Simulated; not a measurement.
## Charge state +1 of Ag_Li in LiF (Fm-3m)

One charge state (+1) of a substitutional impurity in LiF (Fm-3m), run in a cell of 54 host atoms with 1 Li taken out and 1 Ag put in.

Calculated with an electronic-structure code; plane-wave PAW DFT, PBEsol; relaxation and single points of a defect supercell at fixed charge in a uniform background.

## Step 1: The starting structure

The cell holds 54 atoms: 26 Li, 27 F and 1 Ag. Cell: a = 8.499 Å, b = 8.499 Å, c = 8.499 Å, α = 60.0°, β = 60.0°, γ = 60.0°. It derives from LiF (space group Fm-3m). Nearest the centre at fractional (0.667, 0.667, 0.333): Ag51 at 0.00 Å, F28 at 2.00 Å, F34 at 2.00 Å, F32 at 2.00 Å, F44 at 2.00 Å, F46 at 2.00 Å, F50 at 2.00 Å, Li13 at 2.83 Å. The cell carries charge +1.

The host's dielectric constants go in as inputs: 2.09 for the electrons alone, 9.46 with the ions, from a response run on this crystal (DFPT, PBEsol) at that run's own cell.

The cell's shortest repeat is 8.5 Å.

The run is spin-polarised, with the moment locked to 1 μB.

## Step 2: Geometry, PBEsol

Each atom starts 0.05 Å or so off its site in a random direction: a symmetric start keeps its symmetry, and would miss off-centre moves and Jahn–Teller distortions. Forces are taken at one point at (¼, ¼, ¼). The cell holds 1 electron fewer than the neutral one, with a uniform background that keeps it neutral on the whole. The electron count is odd, so at least one spin is unpaired; this run locks the moment at 1 μB.

File qp1_M1.relax/input.yaml:

```yaml
crystal:
  lattice:
    - [0.0, 6.00988155, 6.00988155]
    - [6.00988155, 0.0, 6.00988155]
    - [6.00988155, 6.00988155, 0.0]
  atoms:
    - { symbol: Li, position: [0.0, 0.0, 0.0] }
    - { symbol: F, position: [0.16666667, 0.16666667, 0.16666667] }
    - { symbol: Li, position: [0.0, 0.0, 0.33333333] }
    - { symbol: F, position: [0.16666667, 0.16666667, 0.5] }
    - { symbol: Li, position: [0.0, 0.0, 0.66666667] }
    - { symbol: F, position: [0.16666667, 0.16666667, 0.83333333] }
    - { symbol: Li, position: [0.0, 0.33333333, 0.0] }
    - { symbol: F, position: [0.16666667, 0.5, 0.16666667] }
    - { symbol: Li, position: [0.0, 0.33333333, 0.33333333] }
    - { symbol: F, position: [0.16666667, 0.5, 0.5] }
    - { symbol: Li, position: [0.0, 0.33333333, 0.66666667] }
    - { symbol: F, position: [0.16666667, 0.5, 0.83333333] }
    - { symbol: Li, position: [0.0, 0.66666667, 0.0] }
    - { symbol: F, position: [0.16666667, 0.83333333, 0.16666667] }
    - { symbol: Li, position: [0.0, 0.66666667, 0.33333333] }
    - { symbol: F, position: [0.16666667, 0.83333333, 0.5] }
    - { symbol: Li, position: [0.0, 0.66666667, 0.66666667] }
    - { symbol: F, position: [0.16666667, 0.83333333, 0.83333333] }
    - { symbol: Li, position: [0.33333333, 0.0, 0.0] }
    - { symbol: F, position: [0.5, 0.16666667, 0.16666667] }
    - { symbol: Li, position: [0.33333333, 0.0, 0.33333333] }
    - { symbol: F, position: [0.5, 0.16666667, 0.5] }
    - { symbol: Li, position: [0.33333333, 0.0, 0.66666667] }
    - { symbol: F, position: [0.5, 0.16666667, 0.83333333] }
    - { symbol: Li, position: [0.33333333, 0.33333333, 0.0] }
    - { symbol: F, position: [0.5, 0.5, 0.16666667] }
    - { symbol: Li, position: [0.33333333, 0.33333333, 0.33333333] }
    - { symbol: F, position: [0.5, 0.5, 0.5] }
    - { symbol: Li, position: [0.33333333, 0.33333333, 0.66666667] }
    - { symbol: F, position: [0.5, 0.5, 0.83333333] }
    - { symbol: Li, position: [0.33333333, 0.66666667, 0.0] }
    - { symbol: F, position: [0.5, 0.83333333, 0.16666667] }
    - { symbol: Li, position: [0.33333333, 0.66666667, 0.33333333] }
    - { symbol: F, position: [0.5, 0.83333333, 0.5] }
    - { symbol: Li, position: [0.33333333, 0.66666667, 0.66666667] }
    - { symbol: F, position: [0.5, 0.83333333, 0.83333333] }
    - { symbol: Li, position: [0.66666667, 0.0, 0.0] }
    - { symbol: F, position: [0.83333333, 0.16666667, 0.16666667] }
    - { symbol: Li, position: [0.66666667, 0.0, 0.33333333] }
    - { symbol: F, position: [0.83333333, 0.16666667, 0.5] }
    - { symbol: Li, position: [0.66666667, 0.0, 0.66666667] }
    - { symbol: F, position: [0.83333333, 0.16666667, 0.83333333] }
    - { symbol: Li, position: [0.66666667, 0.33333333, 0.0] }
    - { symbol: F, position: [0.83333333, 0.5, 0.16666667] }
    - { symbol: Li, position: [0.66666667, 0.33333333, 0.33333333] }
    - { symbol: F, position: [0.83333333, 0.5, 0.5] }
    - { symbol: Li, position: [0.66666667, 0.33333333, 0.66666667] }
    - { symbol: F, position: [0.83333333, 0.5, 0.83333333] }
    - { symbol: Li, position: [0.66666667, 0.66666667, 0.0] }
    - { symbol: F, position: [0.83333333, 0.83333333, 0.16666667] }
    - { symbol: Ag, position: [0.66666667, 0.66666667, 0.33333333] }
    - { symbol: F, position: [0.83333333, 0.83333333, 0.5] }
    - { symbol: Li, position: [0.66666667, 0.66666667, 0.66666667] }
    - { symbol: F, position: [0.83333333, 0.83333333, 0.83333333] }
  host:
    repeats: [3, 3, 3]
    atoms:
      - { symbol: Li, position: [0.0, 0.0, 0.0] }
      - { symbol: F, position: [0.5, 0.5, 0.5] }
total_charge: 1
basis:
  ecutwfc: 420
  xc_grid: 2
hamiltonian:
  xc: pbesol
  pseudopotentials: { kind: paw, paw: { folder: soft_1 }, xc_functional: pbe }
kpoints:
  mp_grid: { grid: [1, 1, 1], shift: [0.25, 0.25, 0.25] }
magnetization:
  spin_polarized: true
  initial_magnetization: 1
  spin_locking: { lock_magnetization: hard }
scf:
  occupations: { method: fixed }
  max_iter: 100
output:
  forces: true
  charged_corrections:
    epsilon: 2.09
    static_epsilon: 9.46
    defect_position: [0.666667, 0.666667, 0.333333]
relax:
  f_tol: 0.02
  max_steps: 80
  random_displacement: { amplitude: 0.05, seed: 1379 }
checkpoint:
  write: "../qp1_M1.relax.run"
  compress: false
  write_wavefunctions: true
  write_every: 100000
```

Command:

```
$ dft run input.yaml --threads 4 --pin off --max-ram 7536MiB --backend cpu --events-out ev --progress --plain --runs-dir out
```

Numbers of over 12 decimals in the logs are rounded to 6 here.

The log of the run:

```text
[... repeated set-up lines and file paths are left out, and long positions are rounded to six places ...]
Engine: dft, aarch64-unknown-linux-gnu
Pseudopotentials: kind: paw
Pseudopotential: Li, paw, valence charge 3, recommended cutoff 420 eV (normal), soft_1/Li.paw
Pseudopotential: F, paw, valence charge 7, recommended cutoff 420 eV (normal), soft_1/F.paw
Pseudopotential: Ag, paw, valence charge 19, recommended cutoff 420 eV (normal), soft_1/Ag.paw
Functional definition: PBEsol
  exchange = pbesol_x
  correlation = pbesol_c
Crystal: 54 atoms, lattice volume = 434.138 Å³
Basis set: ecut = 420 eV, 8441 PW (Γ), exchange–correlation on 120×120×120 points (8 copies of the dense FFT grid, shifted against one another)
Bands: 197, of which v1, the nominal top of the filled ones, is band 143 counted from 1 (142 counted from 0)
Symmetry: 1 space group operations
k-points: 1
Non-local potential: Li, projectors of the file, l = 0: 3, l = 1: 2, l = 2: 1
Non-local potential: F, projectors of the file, l = 0: 2, l = 1: 2, l = 2: 1
Non-local potential: Ag, projectors of the file, l = 0: 3, l = 1: 2, l = 2: 2, l = 3: 1
PAW form: soft (Blöchl's): semilocal exchange-correlation on the pseudo side does not see the compensation charge
PAW frozen core: F, regenerated for the run's functional, and the local potential with it (the file was generated under x = pbe(κ = 0.804, μ = 0.219515), c = pbe(β = 0.066725))
PAW frozen core: Ag, regenerated for the run's functional, and the local potential with it (the file was generated under x = pbe(κ = 0.804, μ = 0.219515), c = pbe(β = 0.066725))
PAW one-centre angular grid: Li, 110 points (default); XC on 64 Gauss nodes
PAW one-centre angular grid: F, 110 points (default); XC on 64 Gauss nodes
PAW one-centre angular grid: Ag, 590 points (default); XC on 64 Gauss nodes
Initial density: superposition of atomic densities (chi_scale 0.1, normalization cell, long waves kept (reshape's long-wave potential 0.72 eV rms))
Starting moments: Σ|m| = 1 μB on 54 of 54 sites
Initial wavefunctions: pseudopotential atomic-orbital guess
Functional: x = pbesol(κ = 0.804, μ = 0.123457), c = pbesol(β = 0.046)
SCF iter   1: F=—  HF=-34506.807087 eV  |F-HF|=—  |Δ(HF+E_count)|=         —  Δρ=6.38e-2 (↑5.53e-2 ↓6.38e-2)  dr2=6.24e1  dr2_m=6.46e-1  M=1.000 μB ∫|m|=1.038 μB  β_m=0.30  ethr=3.10e-3  ⟨swp⟩=5.0  Hψ=1358  notcnv=0  defer=94
preconditioner: auto → Resta (q_TF=auto, 2.543 Å⁻¹)  ε∞=2.9  [insulator: Δε(μ)=0.100 eV  Ē_g=19.641 eV  n_scr=112 (ndim 8)  ℏωp=26.7 eV  f_vac=0.000  ε∞_Penn≈2.9]
spin=Collinear: Resta preconditioning applied to the charge; magnetization (m = ρ↑ − ρ↓) channel mixes plain (no charge-response kernel on spin).
SCF iter   2: F=—  HF=-34493.132762 eV  |F-HF|=—  |Δ(HF+E_count)|=    1.37e1  Δρ=3.28e-2 (↑3.04e-2 ↓3.28e-2)  dr2=1.67e1  dr2_m=2.13e-1  M=1.000 μB ∫|m|=1.046 μB  β_m=0.41  ethr=3.10e-3  ⟨swp⟩=3.0  Hψ=714  notcnv=0  defer=102
SCF iter   3: F=—  HF=-34492.094793 eV  |F-HF|=—  |Δ(HF+E_count)|=    1.04e0  Δρ=2.59e-2 (↑1.42e-2 ↓2.59e-2)  dr2=2.98e0  dr2_m=5.16e-1  M=1.000 μB ∫|m|=1.097 μB  β_m=0.41  ethr=3.10e-3  ⟨swp⟩=3.0  Hψ=711  notcnv=0  defer=102
SCF iter   4: F=—  HF=-34492.200733 eV  |F-HF|=—  |Δ(HF+E_count)|=   1.06e-1  Δρ=1.85e-2 (↑8.64e-3 ↓1.85e-2)  dr2=1.19e0  dr2_m=3.17e-1  M=1.000 μB ∫|m|=1.089 μB  β_m=0.48  ethr=1.04e-3  ⟨swp⟩=2.0  Hψ=697  notcnv=0  defer=105
SCF iter   5: F=—  HF=-34492.292590 eV  |F-HF|=—  |Δ(HF+E_count)|=   9.19e-2  Δρ=1.38e-2 (↑5.58e-3 ↓1.38e-2)  dr2=6.49e-1  dr2_m=1.74e-1  M=1.000 μB ∫|m|=1.085 μB  β_m=0.50  ethr=4.18e-4  ⟨swp⟩=2.0  Hψ=698  notcnv=0  defer=105
SCF iter   6: F=—  HF=-34492.498678 eV  |F-HF|=—  |Δ(HF+E_count)|=   2.06e-1  Δρ=1.89e-2 (↑3.33e-3 ↓1.89e-2)  dr2=9.42e-1  dr2_m=3.14e-1  M=1.000 μB ∫|m|=1.072 μB  β_m=0.35  ethr=2.28e-4  ⟨swp⟩=2.5  Hψ=589  notcnv=0  defer=105
SCF iter   7: F=—  HF=-34492.407505 eV  |F-HF|=—  |Δ(HF+E_count)|=   9.12e-2  Δρ=1.38e-2 (↑1.31e-3 ↓1.38e-2)  dr2=4.23e-1  dr2_m=1.83e-1  M=1.000 μB ∫|m|=1.070 μB  β_m=0.68  ethr=2.28e-4  ⟨swp⟩=2.0  Hψ=554  notcnv=0  defer=105
SCF iter   8: F=—  HF=-34492.383113 eV  |F-HF|=—  |Δ(HF+E_count)|=   2.44e-2  Δρ=1.01e-2 (↑9.39e-4 ↓1.01e-2)  dr2=1.84e-1  dr2_m=1.05e-1  M=1.000 μB ∫|m|=1.067 μB  β_m=0.51  ethr=1.49e-4  ⟨swp⟩=2.5  Hψ=448  notcnv=0  defer=105
SCF iter   9: F=—  HF=-34492.379447 eV  |F-HF|=—  |Δ(HF+E_count)|=   3.67e-3  Δρ=1.03e-2 (↑3.80e-4 ↓1.03e-2)  dr2=2.04e-1  dr2_m=1.06e-1  M=1.000 μB ∫|m|=1.069 μB  β_m=0.75  ethr=6.46e-5  ⟨swp⟩=1.0  Hψ=301  notcnv=0  defer=93
SCF iter  10: F=—  HF=-34492.384676 eV  |F-HF|=—  |Δ(HF+E_count)|=   5.23e-3  Δρ=1.21e-2 (↑2.94e-4 ↓1.21e-2)  dr2=2.97e-1  dr2_m=1.45e-1  M=1.000 μB ∫|m|=1.069 μB  β_m=0.54  ethr=6.46e-5  ⟨swp⟩=2.0  Hψ=446  notcnv=0  defer=95
SCF iter  11: F=—  HF=-34492.376105 eV  |F-HF|=—  |Δ(HF+E_count)|=   8.57e-3  Δρ=9.15e-3 (↑7.80e-5 ↓9.15e-3)  dr2=1.71e-1  dr2_m=8.34e-2  M=1.000 μB ∫|m|=1.069 μB  β_m=0.77  ethr=6.46e-5  ⟨swp⟩=1.0  Hψ=354  notcnv=0  defer=93
SCF iter  12: F=—  HF=-34492.375877 eV  |F-HF|=—  |Δ(HF+E_count)|=   2.28e-4  Δρ=1.20e-2 (↑1.19e-4 ↓1.20e-2)  dr2=2.89e-1  dr2_m=1.45e-1  M=1.000 μB ∫|m|=1.064 μB  β_m=0.51  ethr=5.99e-5  ⟨swp⟩=1.0  Hψ=357  notcnv=0  defer=93
SCF iter  13: F=—  HF=-34492.375658 eV  |F-HF|=—  |Δ(HF+E_count)|=   2.19e-4  Δρ=1.02e-2 (↑5.30e-5 ↓1.02e-2)  dr2=2.11e-1  dr2_m=1.03e-1  M=1.000 μB ∫|m|=1.068 μB  β_m=0.32  ethr=5.99e-5  ⟨swp⟩=1.5  Hψ=302  notcnv=0  defer=93
SCF iter  14: F=—  HF=-34492.373139 eV  |F-HF|=—  |Δ(HF+E_count)|=   2.52e-3  Δρ=7.03e-3 (↑3.40e-5 ↓7.03e-3)  dr2=9.99e-2  dr2_m=4.90e-2  M=1.000 μB ∫|m|=1.062 μB  β_m=0.27  ethr=5.99e-5  ⟨swp⟩=1.0  Hψ=301  notcnv=0  defer=93
SCF iter  15: F=—  HF=-34492.372040 eV  |F-HF|=—  |Δ(HF+E_count)|=   1.10e-3  Δρ=3.68e-3 (↑1.96e-5 ↓3.68e-3)  dr2=2.73e-2  dr2_m=1.34e-2  M=1.000 μB ∫|m|=1.059 μB  β_m=0.52  ethr=3.51e-5  ⟨swp⟩=1.0  Hψ=301  notcnv=0  defer=93
SCF iter  16: F=—  HF=-34492.371813 eV  |F-HF|=—  |Δ(HF+E_count)|=   2.26e-4  Δρ=2.62e-3 (↑1.64e-5 ↓2.62e-3)  dr2=1.41e-2  dr2_m=6.85e-3  M=1.000 μB ∫|m|=1.058 μB  β_m=0.76  ethr=9.57e-6  ⟨swp⟩=1.0  Hψ=301  notcnv=0  defer=93
SCF iter  17: F=—  HF=-34492.371950 eV  |F-HF|=—  |Δ(HF+E_count)|=   1.37e-4  Δρ=4.50e-3 (↑2.39e-5 ↓4.50e-3)  dr2=4.15e-2  dr2_m=2.01e-2  M=1.000 μB ∫|m|=1.057 μB  β_m=0.88  ethr=4.95e-6  ⟨swp⟩=1.0  Hψ=301  notcnv=0  defer=93  recentre
SCF iter  18: F=—  HF=-34492.371736 eV  |F-HF|=—  |Δ(HF+E_count)|=   2.14e-4  Δρ=6.38e-4 (↑1.71e-5 ↓6.38e-4)  dr2=8.28e-4  dr2_m=4.03e-4  M=1.000 μB ∫|m|=1.057 μB  β_m=0.55  ethr=4.95e-6  ⟨swp⟩=1.0  Hψ=301  notcnv=0  defer=93
[...]
relax step   3: F+E_penalty+E_count = -34494.08769674 eV  Δ(F+E_penalty+E_count) = -1.860e-1 eV  max|allowed force component| = 1.637e0 eV/Å  Δτ_max = 0.2000 Å  (7 SCF iters, dr2 threshold 5.07e-5 eV, accepted)
relax step   4: F+E_penalty+E_count = -34494.36215803 eV  Δ(F+E_penalty+E_count) = -2.745e-1 eV  max|allowed force component| = 2.378e-1 eV/Å  Δτ_max = 0.1112 Å  (7 SCF iters, dr2 threshold 1.00e-4 eV, accepted)
relax step   5: F+E_penalty+E_count = -34494.37597063 eV  Δ(F+E_penalty+E_count) = -1.381e-2 eV  max|allowed force component| = 1.566e-1 eV/Å  Δτ_max = 0.0847 Å  (9 SCF iters, dr2 threshold 3.54e-6 eV, accepted)
relax step   6: F+E_penalty+E_count = -34494.38039505 eV  Δ(F+E_penalty+E_count) = -4.424e-3 eV  max|allowed force component| = 8.182e-2 eV/Å  Δτ_max = 0.0436 Å  (8 SCF iters, dr2 threshold 1.53e-6 eV, accepted)
relax step   7: F+E_penalty+E_count = -34494.38477930 eV  Δ(F+E_penalty+E_count) = -4.384e-3 eV  max|allowed force component| = 2.878e-2 eV/Å  Δτ_max = 0.0493 Å  (9 SCF iters, dr2 threshold 1.83e-6 eV, accepted)
relax step   8: F+E_penalty+E_count = -34494.38412167 eV  Δ(F+E_penalty+E_count) = +6.576e-4 eV  max|allowed force component| = 4.840e-2 eV/Å  Δτ_max = 0.0153 Å  (7 SCF iters, rejected (line search))
SCF iter   1: F=—  HF=-34494.384191 eV  |F-HF|=—  |Δ(HF+E_count)|=         —  Δρ=4.00e-4 (↑3.33e-4 ↓4.00e-4)  dr2=5.38e-4  dr2_m=4.88e-5  M=1.000 μB ∫|m|=1.098 μB  β_m=0.30  ethr=1.07e-5  ⟨swp⟩=4.5  Hψ=674  notcnv=0  defer=105
SCF iter   2: F=—  HF=-34494.384306 eV  |F-HF|=—  |Δ(HF+E_count)|=   1.15e-4  Δρ=2.62e-4 (↑2.36e-4 ↓2.62e-4)  dr2=2.56e-4  dr2_m=1.41e-5  M=1.000 μB ∫|m|=1.098 μB  β_m=0.55  ethr=1.89e-7  ⟨swp⟩=1.0  Hψ=410  notcnv=0  defer=105
SCF iter   3: F=—  HF=-34494.384463 eV  |F-HF|=—  |Δ(HF+E_count)|=   1.57e-4  Δρ=1.15e-4 (↑6.21e-5 ↓1.15e-4)  dr2=6.24e-5  dr2_m=7.21e-6  M=1.000 μB ∫|m|=1.098 μB  β_m=0.50  ethr=8.99e-8  ⟨swp⟩=3.0  Hψ=620  notcnv=0  defer=94
SCF iter   4: F=—  HF=-34494.385043 eV  |F-HF|=—  |Δ(HF+E_count)|=   5.80e-4  Δρ=2.20e-5 (↑1.43e-5 ↓2.20e-5)  dr2=2.45e-6  dr2_m=2.30e-7  M=1.000 μB ∫|m|=1.098 μB  β_m=0.62  ethr=2.19e-8  ⟨swp⟩=2.0  Hψ=552  notcnv=0  defer=94
SCF iter   5: F=—  HF=-34494.385043 eV  |F-HF|=—  |Δ(HF+E_count)|=   3.41e-7  Δρ=6.55e-6 (↑6.42e-6 ↓6.55e-6)  dr2=3.72e-7  dr2_m=1.63e-9  M=1.000 μB ∫|m|=1.098 μB  β_m=0.63  ethr=8.60e-10  ⟨swp⟩=2.0  Hψ=547  notcnv=0  defer=94
SCF iter   6: F=-34494.385044 eV  HF=-34494.385044 eV  |F-HF|=4.47e-9  |Δ(HF+E_count)|=   7.72e-8  Δρ=2.08e-6 (↑1.60e-6 ↓2.08e-6)  dr2=3.58e-8  dr2_m=1.23e-9  M=1.000 μB ∫|m|=1.098 μB  ethr=3.51e-11  ⟨swp⟩=3.0  Hψ=963  notcnv=0
SCF 9 converged in 6 iterations: F = -34494.385044 eV  dr2 = 3.58e-8
relax step   9: F+E_penalty+E_count = -34494.38504355 eV  Δ(F+E_penalty+E_count) = -2.642e-4 eV  max|allowed force component| = 9.285e-3 eV/Å  Δτ_max = 0.0076 Å  (6 SCF iters, accepted)
NSCF: frozen V_eff on 1 k-points
the band table was solved once a step of the walk had ended and its energy, with any forces and stress, was formed, with the checks that follow a solve (1862 applications of the Hamiltonian). They found nothing against the state; [...]
SCF converged after 6 iterations
Stability checked in part: among states of this total moment the steps that led to this state did not find it unstable. No probe was made; neither looks for a lower state of another moment (fixed_total_moment; see scf.lower_state_search)
Magnetization: 1.0000 μB (143.0000 up, 142.0000 down)
Absolute magnetization: 1.0864 μB (∫|ρ↑−ρ↓|, with the PAW one-centre terms)
Spin contamination: 0.0008 ħ² per cell (⟨S²⟩ above its minimum at these occupations)
Per-site moments (μB) at R_I (Å): [(-4.1152106418002064e-5, 0.756106), (0.00433408, 0.796085), (-1.3391847865688382e-5, 0.824508), [... 51 left out ...]
Free energy (F): -34494.385044 eV
Harris-Foulkes:  -34494.385044 eV  (|F-HF|=4.47e-9)
Internal energy: -34494.385044 eV  (E = F + TS)
E sigma→0 (E₀):  -34494.385044 eV
Fermi energy:    3.418543 (↑ 3.193306, ↓ 3.418543) eV
--- Per-component energies (eV) ---
  E_band       = -3367.187860
  E_kinetic    = 6266.830766
  E_local      = -20556.852139  (includes V_loc(G=0)·N_el)
  E_nonlocal   = 1895.862617
  E_hartree    = 7546.244375
  E_xc         = -2458.246064
  E_vxc        = -3172.325152  (∫ρ·V_xc dr)
  E_paw        = -9828.180494  (= ΣΔE_a)
  E_vpaw       = -2893.220053  (= ΣTr[D̂ρ^β])
  E_aug_tail   = 0.026444  (compensation charges beyond the density's cutoff)
  E_ewald      = -17361.539242
  E_core_change = 1.468692  (= ΣΔE_core)
  E_smearing   = -0.000000  (= −TS)
  E_closure    = 0.000000  (closes the sum)
  E_deformation_potential = 16.285679  (in the stress; not in F)
  Σ components = -34494.385044   (vs F -34494.385044, Δ=0.00e0)
--- Forces (eV/Å), atoms counted from 1 ---
  atom   1  Li    -0.00077684    -0.00016306    -0.00272256
  atom   2  F      0.00044418     0.00068811     0.00028071
  [... 25 atoms left out ...]
  atom  28  F     -0.00066600    -0.00206461    -0.00873547
  [... 3 atoms left out ...]
  atom  32  F     -0.00040373    -0.00558050    -0.00009999
  [... 1 atom left out ...]
  atom  34  F      0.00819157    -0.00013066     0.00006176
  atom  35  Li    -0.00251555    -0.00028635    -0.00007247
  [... 8 atoms left out ...]
  atom  44  F     -0.00795120     0.00012284    -0.00032064
  [... 1 atom left out ...]
  atom  46  F      0.00047114     0.00598381     0.00060469
  atom  47  Li    -0.00024799    -0.00296993     0.00038959
  [... 2 atoms left out ...]
  atom  50  F      0.00089509     0.00067336     0.00928530
  atom  51  Ag     0.00027415    -0.00058276    -0.00062985
  [... 1 atom left out ...]
  atom  53  Li    -0.00215670    -0.00247552    -0.00000514
  [... 1 atom left out ...]
  max |Σ_I F_I| component: 2.66e-5 eV/Å
--- Charged-cell corrections in eV (Makov–Payne, q = +1.000 e, ε = 9.460) ---
  F (periodic)     = -34494.385044  (uncorrected; the corrections below are reported, never added to it)
  E_corr1          = +0.290309  (monopole, q²α_M/2εL)
  F Makov-Payne    = -34494.094734  (F + E_corr1; no measured alignment; for a localised charge, not one spread in a band: unchecked)
  no potential alignment in this run, which stands beside a crystal: run the host's input off dft write-host-input, and read the two finished runs by dft place-levels (neither reads a slab, a wire or a sheet, whose cell leaves a vacuum)
--- Band table (eV) ---
  k-point 0 ↑: bands = ["-87.4200", "-51.2597", "-51.2437", "-50.3188", [... 189 left out ...] "19.1585", "19.1619", "19.2561", "19.2565"]
  k-point 0 ↓: bands = ["-86.9106", "-50.5903", "-50.5827", "-50.1227", [... 189 left out ...] "19.1599", "19.1729", "19.2554", "19.2744"]
--- Relaxed structure (9 steps of the walk, 8 accepted, 0 SCFs on fresh bases) ---
  F+E_penalty+E_count = -34494.38504355 eV   max|allowed force component| = 9.285e-3 eV/Å
  atoms:
    - { symbol: Li, position: [0.007208, 0.007403, -0.007421] }
    - { symbol: F, position: [0.166755, 0.167042, 0.166528] }
    [... 25 atoms left out ...]
    - { symbol: F, position: [0.478889, 0.478933, 0.520401] }
    [... 3 atoms left out ...]
    - { symbol: F, position: [0.492708, 0.840624, 0.159931] }
    [... 1 atom left out ...]
    - { symbol: F, position: [0.493297, 0.840750, 0.505918] }
    - { symbol: Li, position: [0.321736, 0.660557, 0.677884] }
    [... 8 atoms left out ...]
    - { symbol: F, position: [0.840330, 0.493085, 0.160083] }
    [... 1 atom left out ...]
    - { symbol: F, position: [0.840890, 0.493185, 0.506099] }
    - { symbol: Li, position: [0.660537, 0.321829, 0.677892] }
    [... 2 atoms left out ...]
    - { symbol: F, position: [0.854762, 0.854855, 0.145660] }
    - { symbol: Ag, position: [0.666816, 0.666913, 0.333001] }
    [... 1 atom left out ...]
    - { symbol: Li, position: [0.667001, 0.666915, 0.678497] }
    [... 1 atom left out ...]
```

The job ended after 89 s (4 threads of Arm Neoverse V1, shared host; peak memory 1.3 GiB; 5.7 min of CPU time).

Step by step:

| step | energy less that of the first step (eV) | largest force component (eV/Å) |
| --- | --- | --- |
| 1 | 0.0000 | 3.4644 |
| 2 | -1.5294 | 0.9009 |
| 3 | -1.7154 | 1.6371 |
| 4 | -1.9898 | 0.2378 |
| 5 | -2.0036 | 0.1566 |
| 6 | -2.0081 | 0.0818 |
| 7 | -2.0124 | 0.0288 |
| 8 | -2.0118 | 0.0484 |
| 9 | -2.0127 | 0.0093 |

Relaxation step 8 was tried and not accepted.

The atoms that moved most (Å, from the sites as typed, ahead of the random displacement, the mean shift of all atoms taken out):

| atom | dx | dy | dz | length |
| --- | --- | --- | --- | --- |
| F28 | -0.004 | -0.003 | -0.256 | 0.256 |
| F50 | 0.004 | 0.004 | 0.256 | 0.256 |
| Li45 | -0.031 | 0.000 | -0.110 | 0.114 |
| Li15 | 0.000 | 0.032 | 0.109 | 0.114 |
| Li39 | 0.031 | 0.000 | 0.109 | 0.114 |
| Li33 | 0.000 | -0.032 | -0.109 | 0.113 |
| Li13 | -0.031 | 0.001 | 0.109 | 0.113 |
| Li35 | 0.031 | -0.001 | -0.109 | 0.113 |

The largest force component ends at 0.0093 eV/Å, within the tolerance of 0.02 eV/Å. The energy fell by 2.01 eV, counted from the randomly displaced start.

Neighbours of Ag51 at the end:

| atom | distance (Å) |
| --- | --- |
| F44 | 2.084 |
| F34 | 2.084 |
| F46 | 2.086 |
| F32 | 2.087 |
| F50 | 2.259 |
| F28 | 2.259 |
| Li13 | 2.932 |
| Li35 | 2.933 |
| Li47 | 2.933 |
| Li37 | 2.933 |
| Li39 | 2.933 |
| Li45 | 2.933 |
| Li33 | 2.933 |
| Li15 | 2.933 |
| Li9 | 2.936 |
| Li21 | 2.937 |

(Continued in part 2 of 2.)

[Logs are printed without paths, hosts, clocks, repeated set-up lines and the standing remarks that a program may print on its own settings, such as how far it seeks lower states.]

[Hosts, paths, dates, database ids (printed as entryN), source tags and the programs' standing remarks are cut or masked in the printed files.]

[A defect's name tells the site on which it was built; relaxed atoms can leave that site.]

[For some hosts the program warned that the k-mesh of the response run may be too coarse for force constants and the static dielectric constant; such warnings are not shown here.]
